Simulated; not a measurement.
# Sensitivity of the G0W0 gap of SnS (Pnma)

Aim: change settings of a G0W0 run on SnS (Pnma) and see what moves.

Main program and level: unnamed code; G0W0 on PBE, plane waves, PAW.

### 1. Starting point

Symmetry: Pnma, No. 62, orthorhombic system. The conventional cell has a = 11.200 Å, b = 3.987 Å, c = 4.334 Å, α = 90.00°, β = 90.00°, γ = 90.00°. Nearest to Sn lie 3 S at 2.63 to 2.67 Å. S has 3 Sn at 2.63 to 2.67 Å nearest. Farther neighbours and most contacts between anions are not listed.

The cell and positions come from the Crystallography Open Database and are kept as given unless a step says otherwise. The default PAW set here is soft_2. Its files were made with PBE.

### 2. The base run: 2×4×4 mesh, 493 empty bands, screening to 108 eV

Now the one-shot GW correction: screening in the RPA, then the self-energy of the levels asked for.

input.yaml reads:

```yaml
crystal:
  lattice:
    - [11.2, 0.0, 0.0]
    - [0.0, 3.987, 0.0]
    - [0.0, 0.0, 4.334]
  atoms:
    - { symbol: Sn, position: [0.1194, 0.25, 0.1198] }
    - { symbol: Sn, position: [0.3806, 0.75, 0.6198] }
    - { symbol: Sn, position: [0.6194, 0.25, 0.3802] }
    - { symbol: Sn, position: [0.8806, 0.75, 0.8802] }
    - { symbol: S, position: [0.8508, 0.25, 0.4793] }
    - { symbol: S, position: [0.6492, 0.75, 0.9793] }
    - { symbol: S, position: [0.3508, 0.25, 0.0207] }
    - { symbol: S, position: [0.1492, 0.75, 0.5207] }
kpoints:
  mp_grid: { grid: [2, 4, 4] }
hamiltonian:
  xc: pbe
scf:
  occupations: { method: fixed }
gw:
  n_empty_bands: 493
  ecut_chi: 108
  qp_bands: [v2, c2]
  qp_kpoints: band_edges
  screening: { model: contour_deformation }
```

Launch:

```bash
dft run input.yaml --threads 2 --pin off --max-ram 92160MiB --backend cuda --events-out ev --progress --plain --runs-dir out --devices 1 --max-vram 13GiB  # rebuilt from the run's record
```

Numbers of over 12 decimals in the logs are rounded to 6 here.

Log:

```text
GPUs: using 1 of 1 available (devices: 1).
Engine: dft, x86_64-unknown-linux-gnu
Pseudopotentials: kind: paw
Pseudopotential: Sn, paw, valence charge 14, recommended cutoff 420 eV (normal), Sn.paw
Pseudopotential: S, paw, valence charge 6, recommended cutoff 420 eV (normal), S.paw
Functional definition: PBE
  parameter kappa = 0.804
  parameter beta = 0.066725
  exchange = pbe_x(kappa = kappa, mu = beta*pi^2/3)
  correlation = pbe_c(beta = beta)
device memory: the entry about to start is reckoned to put 1.9 GiB on a device that reports 57.0 GiB free (of which the cap on the GPU budget leaves the run 13.0 GiB)
GPU FFT provider: cuFFT
GPU libraries: cuBLAS 13.8.2, cuFFT 12.4.0, cuSOLVER 12.3.4
Crystal: 8 atoms, lattice volume = 193.532 Å³
Basis set: ecut = 420 eV, 3783 PW (Γ)
Bands: 48, of which v1, the nominal top of the filled ones, is band 40 counted from 1 (39 counted from 0)
Symmetry: 8 space group operations
Space group: Pnma (ITA 62), of the structure as read, at distance tolerance 5.8e-5 Å
k-points: 18 of 32
Non-local potential: Sn, projectors of the file, l = 0: 2, l = 1: 2, l = 2: 2, l = 3: 2
Non-local potential: S, projectors of the file, l = 0: 2, l = 1: 2, l = 2: 2
PAW form: soft (Blöchl's): semilocal exchange-correlation on the pseudo side does not see the compensation charge
PAW one-centre angular grid: Sn, 590 points (default); XC on 64 Gauss nodes
PAW one-centre angular grid: S, 110 points (default); XC on 64 Gauss nodes
Initial density: superposition of atomic densities (neutral atoms: chi_scale 0, normalization atom), corrected by the library's trained network
Initial wavefunctions: pseudopotential atomic-orbital guess
GPU buffer pool allocated for 60750 grid points (all kernels)
GPU transforms: local potential and band sums: pruned to the plane-wave sphere, on 75×27×30
Functional: x = pbe(κ = 0.804, μ = 0.219515), c = pbe(β = 0.066725)
SCF iter   1: F=—  HF=-27708.697787 eV  |F-HF|=—  |Δ(HF+E_count)|=         —  Δρ=1.55e-3  dr2=6.80e-3  ethr=1.77e-3  ⟨swp⟩=4.7  Hψ=2938  notcnv=0  defer=99
preconditioner: auto → Resta (q_TF=auto, 2.355 Å⁻¹)  ε∞=3.2  [insulator: Δε(μ)=0.979 eV  Ē_g=16.259 eV  n_scr=48 (ndim 8)  ℏωp=23.9 eV  f_vac=0.000  ε∞_Penn≈3.2]
SCF iter   2: F=—  HF=-27708.694320 eV  |F-HF|=—  |Δ(HF+E_count)|=   3.47e-3  Δρ=6.71e-4  dr2=5.91e-4  ethr=8.50e-6  ⟨swp⟩=2.7  Hψ=1795  notcnv=0  defer=103
SCF iter   3: F=—  HF=-27708.694637 eV  |F-HF|=—  |Δ(HF+E_count)|=   3.17e-4  Δρ=3.49e-4  dr2=1.49e-4  ethr=7.39e-7  ⟨swp⟩=2.6  Hψ=1565  notcnv=0  defer=103
SCF iter   4: F=—  HF=-27708.694839 eV  |F-HF|=—  |Δ(HF+E_count)|=   2.02e-4  Δρ=6.57e-5  dr2=6.67e-6  ethr=1.87e-7  ⟨swp⟩=2.0  Hψ=1121  notcnv=0  defer=80
[...]
E_xc         = -1921.410298
  E_vxc        = -736.144904  (∫ρ·V_xc dr)
  E_paw        = -18936.431122  (= ΣΔE_a)
  E_vpaw       = -1424.298449  (= ΣTr[D̂ρ^β])
  E_aug_tail   = 0.000005  (compensation charges beyond the density's cutoff)
  E_ewald      = -6155.470652
  E_smearing   = -0.000000  (= −TS)
  E_closure    = 0.000000  (closes the sum)
  Σ components = -27708.694846   (vs F -27708.694846, Δ=0.00e0)
--- Band table (eV; the first three rows and the last of 18) ---
  k-point 0: bands = [... 36 lower, 6.3685, 7.0867, 7.4820, 7.7446, 9.2216, 11.2101, 11.2567, 11.3265, ... 4 higher]
  k-point 1: bands = [... 36 lower, 6.9298, 7.1258, 7.7107, 8.0019, 9.6840, 9.7823, 10.7687, 10.8885, ... 4 higher]
  k-point 2: bands = [... 36 lower, 7.3062, 7.3062, 8.1938, 8.1938, 9.7886, 9.7886, 10.2701, 10.2701, ... 4 higher]
  k-point 17: bands = [... 36 lower, 6.6208, 6.6208, 6.6208, 6.6208, 10.9260, 10.9260, 10.9260, 10.9260, ... 4 higher]
--- G₀W₀: contour deformation, 7 samples at zero and on the imaginary axis and 1 off it, 32 q-points, 493 empty bands' worth ---
  eigenvalues of the whole cell's RPA ε∞ on this k-mesh (on a slab, of 1 + 4πα/V) = 12.5184, 13.1571, 17.3750; static W/v taken at q = 0 is 0.072114
  bands read: the sum over 533 bands ends inside a degenerate multiplet in 14 slots, whose members it reads at an even weight; the widest, k=15: bands 533 to 536 (counted from 1) at 1/4 each
  gw.qp_kpoints: band_edges: 10 of 18 stored k-points solved, in 1 pass; an edge of the gap read off the rows below is read off those points alone
    valence top: of the k-points left out ik 13 came nearest to being solved in a further pass, in band 40 (counted from 1, as in the quasiparticle table): it holds the edge there only if its correction is more favourable than any solved in that band by at least 0.564 eV; those differ by 0.143 eV
    conduction bottom: of the k-points left out ik 5 came nearest to being solved in a further pass, in band 41 (counted from 1, as in the quasiparticle table): it holds the edge there only if its correction is more favourable than any solved in that band by at least 0.683 eV; those differ by 0.071 eV
    ik  band        ε_KS         Σx   Σc(E_QP)       V_xc       Z   E_QP_lin       E_QP  E_QP is
     0    39      7.4820   -16.8428     1.7174   -14.7604  0.7350     7.1141     7.1170  root
     0    40      7.7446   -16.7957     1.4150   -15.0590  0.7397     7.4209     7.4229  root
     0    41      9.2216    -8.2328    -3.4552   -11.7273  0.7775     9.2609     9.2608  root
     0    42     11.2101    -6.8479    -4.1265   -11.0023  0.7641    11.2380    11.2379  root
     1    39      7.7107   -16.3673     1.1813   -14.8733  0.7440     7.3962     7.3980  root
     1    40      8.0019   -16.5083     0.9077   -15.3126  0.7485     7.7126     7.7139  root
     1    41      9.6840    -8.4111    -3.6314   -12.1286  0.7731     9.7703     9.7701  root
     1    42      9.7823    -8.7101    -3.5513   -12.3099  0.7735     9.8308     9.8308  root
[...]
15    39      7.1934   -15.4274     1.1363   -13.9044  0.7478     6.8038     6.8068  root
    15    40      7.1934   -15.4274     1.1363   -13.9044  0.7478     6.8038     6.8068  root
    15    41      9.9287    -9.4222    -3.5346   -13.0351  0.7666    10.0071    10.0070  root
    15    42      9.9287    -9.4222    -3.5346   -13.0351  0.7666    10.0071    10.0070  root
[key lines of the parts left out:]
SCF converged after 6 iterations
Free energy (F): -27708.694846 eV
Fermi energy:    8.232163 eV
```

The job ended after 40 s (1 × NVIDIA H100 80GB HBM3 (shared by 6 runs) with 2 threads of AMD EPYC 7R13 (Zen 3), shared host; peak memory 2.5 GiB).

Numbers from this step:

```
bands summed                                 : 533
RPA ε∞ on this mesh (eigenvalues)            : 12.52, 13.16, 17.38
plane waves in the screening matrix          : 491
q-points in the mesh                         : 32
G0W0 gap on the mesh                         : 1.282 eV
k of the valence top                         : -0.5, 0, -0.5
k of the conduction bottom                   : 0, 0, 0
starting gap on the mesh                     : 0.9894 eV
Z at the valence top                         : 0.7573
Z at the conduction bottom                   : 0.7775
least direct G0W0 gap on the computed points : 1.733 eV
```

The gap on the mesh goes from 0.99 eV to 1.28 eV, a correction of +0.29 eV. Between the two edge states, bare exchange in place of the xc potential would open the gap by 4.16 eV, and correlation takes back 3.87 eV.

### 3. Variant: low screening cutoff

Edit input.yaml of step 2 so:

```diff
@@ -21,4 +21,4 @@
 gw:
-  n_empty_bands: 493
-  ecut_chi: 108
+  n_empty_bands: 577
+  ecut_chi: 40
   qp_bands: [v2, c2]
```

Log:

```text
GPUs: using 1 of 1 available (devices: 1).
[...]
GPU FFT provider: cuFFT
GPU libraries: cuBLAS 13.8.2, cuFFT 12.4.0, cuSOLVER 12.3.4
Crystal: 8 atoms, lattice volume = 193.532 Å³
Basis set: ecut = 420 eV, 3783 PW (Γ)
Bands: 48, of which v1, the nominal top of the filled ones, is band 40 counted from 1 (39 counted from 0)
Symmetry: 8 space group operations
[...]
k-points: 18 of 32
[...]
GPU buffer pool allocated for 60750 grid points (all kernels)
[...]
SCF iter   1: F=—  HF=-27708.697787 eV  |F-HF|=—  |Δ(HF+E_count)|=         —  Δρ=1.55e-3  dr2=6.80e-3  ethr=1.77e-3  ⟨swp⟩=4.7  Hψ=2938  notcnv=0  defer=99
[...]
SCF iter   6: F=-27708.694846 eV  HF=-27708.694846 eV  |F-HF|=3.04e-9  |Δ(HF+E_count)|=   1.77e-7  Δρ=3.09e-6  dr2=1.56e-8  ethr=1.25e-10  ⟨swp⟩=10.6  Hψ=3367  notcnv=0
SCF 1 converged in 6 iterations: F = -27708.694846 eV  dr2 = 1.56e-8
[...]
NSCF: frozen V_eff on 18 k-points
[...]
G₀W₀ screening: q 1/18
[... further progress lines ...]
SCF converged after 6 iterations
Free energy (F): -27708.694846 eV
[...]
Internal energy: -27708.694846 eV  (E = F + TS)
E sigma→0 (E₀):  -27708.694846 eV
Fermi energy:    8.232163 eV
[...]
--- Band table (eV; the first three rows and the last of 18) ---
  k-point 0: bands = [... 36 lower, 6.3685, 7.0867, 7.4820, 7.7446, 9.2216, 11.2101, 11.2567, 11.3265, ... 4 higher]
  k-point 1: bands = [... 36 lower, 6.9298, 7.1258, 7.7107, 8.0019, 9.6840, 9.7823, 10.7687, 10.8885, ... 4 higher]
  k-point 2: bands = [... 36 lower, 7.3062, 7.3062, 8.1938, 8.1938, 9.7886, 9.7886, 10.2701, 10.2701, ... 4 higher]
  k-point 17: bands = [... 36 lower, 6.6208, 6.6208, 6.6208, 6.6208, 10.9260, 10.9260, 10.9260, 10.9260, ... 4 higher]
[...]
0    39      7.4820   -16.8428     2.0043   -14.7604  0.7444     7.4038     7.4040  root
     0    40      7.7446   -16.7957     1.7230   -15.0590  0.7493     7.7309     7.7309  root
     0    41      9.2216    -8.2328    -3.2986   -11.7273  0.7810     9.4179     9.4174  root
     0    42     11.2101    -6.8479    -4.0463   -11.0023  0.7674    11.3183    11.3180  root
     1    39      7.7107   -16.3673     1.4822   -14.8733  0.7531     7.6988     7.6988  root
     1    40      8.0019   -16.5083     1.2343   -15.3126  0.7579     8.0406     8.0406  root
     1    41      9.6840    -8.4111    -3.4628   -12.1286  0.7771     9.9398     9.9388  root
     1    42      9.7823    -8.7101    -3.4101   -12.3099  0.7784     9.9725     9.9720  root
[...]
15    39      7.1934   -15.4274     1.3995   -13.9044  0.7548     7.0697     7.0699  root
    15    40      7.1934   -15.4274     1.3995   -13.9044  0.7548     7.0697     7.0699  root
    15    41      9.9287    -9.4222    -3.3468   -13.0351  0.7721    10.1959    10.1948  root
    15    42      9.9287    -9.4222    -3.3468   -13.0351  0.7721    10.1959    10.1948  root
```

Run time: 51 s. Hardware: 1 × NVIDIA H100 80GB HBM3 (shared by 6 runs) with 2 threads; peak memory 2.2 GiB; 81 s of CPU time.

Against the base:

```tsv
setting	base	variant
empty bands	493	577
screening cutoff (eV)	108	40
```

```tsv
quantity	variant	base
starting gap on the mesh	0.989	0.989
G0W0 gap on the mesh	1.105	1.282
least direct G0W0 gap on the computed points	1.515	1.733
Z at the valence top	0.766	0.757
Z at the conduction bottom	0.781	0.778
```

### 4. Variant: accuracy level

Edit input.yaml of step 3 so:

```diff
@@ -21,4 +21,4 @@
 gw:
-  n_empty_bands: 577
-  ecut_chi: 40
+  n_empty_bands: 439
+  ecut_chi: 100
   qp_bands: [v2, c2]
@@ -26 +26,2 @@
   screening: { model: contour_deformation }
+accuracy: high
```

Log:

```text
GPUs: using 1 of 1 available (devices: 1).
[...]
GPU FFT provider: cuFFT
GPU libraries: cuBLAS 13.8.2, cuFFT 12.4.0, cuSOLVER 12.3.4
Crystal: 8 atoms, lattice volume = 193.532 Å³
Basis set: ecut = 420 eV, 3783 PW (Γ)
Bands: 48, of which v1, the nominal top of the filled ones, is band 40 counted from 1 (39 counted from 0)
Symmetry: 8 space group operations
[...]
k-points: 18 of 32
[...]
GPU buffer pool allocated for 103680 grid points (all kernels)
[...]
SCF iter   1: F=—  HF=-27708.697813 eV  |F-HF|=—  |Δ(HF+E_count)|=         —  Δρ=1.55e-3  dr2=6.80e-3  ethr=1.77e-3  ⟨swp⟩=4.7  Hψ=2938  notcnv=0  defer=99
[...]
SCF iter   6: F=-27708.694875 eV  HF=-27708.694875 eV  |F-HF|=3.19e-9  |Δ(HF+E_count)|=   1.76e-7  Δρ=3.11e-6  dr2=1.58e-8  ethr=1.25e-10  ⟨swp⟩=10.6  Hψ=3370  notcnv=0
SCF 1 converged in 6 iterations: F = -27708.694875 eV  dr2 = 1.58e-8
[...]
G₀W₀ screening: q 1/18
[... further progress lines ...]
SCF converged after 6 iterations
Free energy (F): -27708.694875 eV
[...]
Internal energy: -27708.694875 eV  (E = F + TS)
E sigma→0 (E₀):  -27708.694875 eV
Fermi energy:    8.232176 eV
[...]
--- Band table (eV; the first three rows and the last of 18) ---
  k-point 0: bands = [... 36 lower, 6.3685, 7.0867, 7.4820, 7.7446, 9.2216, 11.2101, 11.2567, 11.3265, ... 4 higher]
  k-point 1: bands = [... 36 lower, 6.9298, 7.1258, 7.7107, 8.0020, 9.6840, 9.7823, 10.7687, 10.8885, ... 4 higher]
  k-point 2: bands = [... 36 lower, 7.3062, 7.3062, 8.1938, 8.1938, 9.7886, 9.7886, 10.2701, 10.2701, ... 4 higher]
  k-point 17: bands = [... 36 lower, 6.6208, 6.6208, 6.6208, 6.6208, 10.9260, 10.9260, 10.9260, 10.9260, ... 4 higher]
[...]
0    39      7.4820   -16.8428     1.7523   -14.7604  0.7354     7.1497     7.1518  root
     0    40      7.7446   -16.7957     1.4516   -15.0589  0.7401     7.4580     7.4595  root
     0    41      9.2216    -8.2328    -3.4312   -11.7272  0.7777     9.2849     9.2848  root
     0    42     11.2101    -6.8479    -4.1053   -11.0022  0.7652    11.2591    11.2591  root
     1    39      7.7107   -16.3673     1.2171   -14.8732  0.7444     7.4323     7.4337  root
     1    40      8.0020   -16.5083     0.9450   -15.3126  0.7489     7.7503     7.7512  root
     1    41      9.6840    -8.4111    -3.6058   -12.1286  0.7733     9.7959     9.7957  root
     1    42      9.7823    -8.7101    -3.5246   -12.3098  0.7737     9.8575     9.8574  root
[...]
15    39      7.1934   -15.4274     1.1672   -13.9044  0.7482     6.8350     6.8377  root
    15    40      7.1934   -15.4274     1.1672   -13.9044  0.7482     6.8350     6.8377  root
    15    41      9.9287    -9.4222    -3.5057   -13.0351  0.7668    10.0361    10.0359  root
    15    42      9.9287    -9.4222    -3.5057   -13.0351  0.7668    10.0361    10.0359  root
```

Elapsed: 45 s, on 1 × NVIDIA H100 80GB HBM3 (shared by 6 runs) with 2 threads; peak memory 2.3 GiB; 66 s of CPU time.

The G0W0 gap on the mesh is 1.269 eV.

Against the base:

```tsv
setting	base	variant
empty bands	493	439
screening cutoff (eV)	108	100
accuracy	-	high
```

```tsv
quantity	variant	base
starting gap on the mesh	0.989	0.989
G0W0 gap on the mesh	1.269	1.282
least direct G0W0 gap on the computed points	1.720	1.733
Z at the valence top	0.758	0.757
Z at the conduction bottom	0.778	0.778
```

### 5. Results

* base: 1.28 eV, 40 s
* low screening cutoff: 1.11 eV, 51 s
* accuracy level: 1.27 eV, 45 s

In words: Low screening cutoff: the gap moves by −0.18 eV; such settings are too crude to quote. The variant differs from the base in empty bands and screening cutoff together, so the change can't be laid to one of them. Accuracy level: the gap moves by −0.01 eV. The variant differs from the base in empty bands, screening cutoff and accuracy together, so the change can't be laid to one of them. All runs here use a coarse mesh and modest cutoffs; they test settings and are not final values. The 2×4×4 mesh is coarse for this cell (its supercell is 16 Å along the shortest edge). The RPA ε∞ on it, from the PBE start, is 12.52, 13.16 and 17.38; such meshes misread the long-range screening, most where the gap is narrow. The many-body steps are scalar-relativistic: spin-orbit coupling is not in them.

[Paths, hosts, dates, memory and timing lines, banners, echoed tables and standing remarks are left out of the program output.]

[Logs are printed without paths, hosts, clocks, repeated set-up lines and the standing remarks that a program may print on its own settings, such as how far it seeks lower states.]

[Runs of the session that timed out or met a known fault of the program may be left out.]

[Cells called generated may have been cut or substituted from an entry of the Crystallography Open Database or the Materials Project.]

[Hosts, paths, dates, database ids (printed as entryN), source tags and the programs' standing remarks are cut or masked in the printed files.]
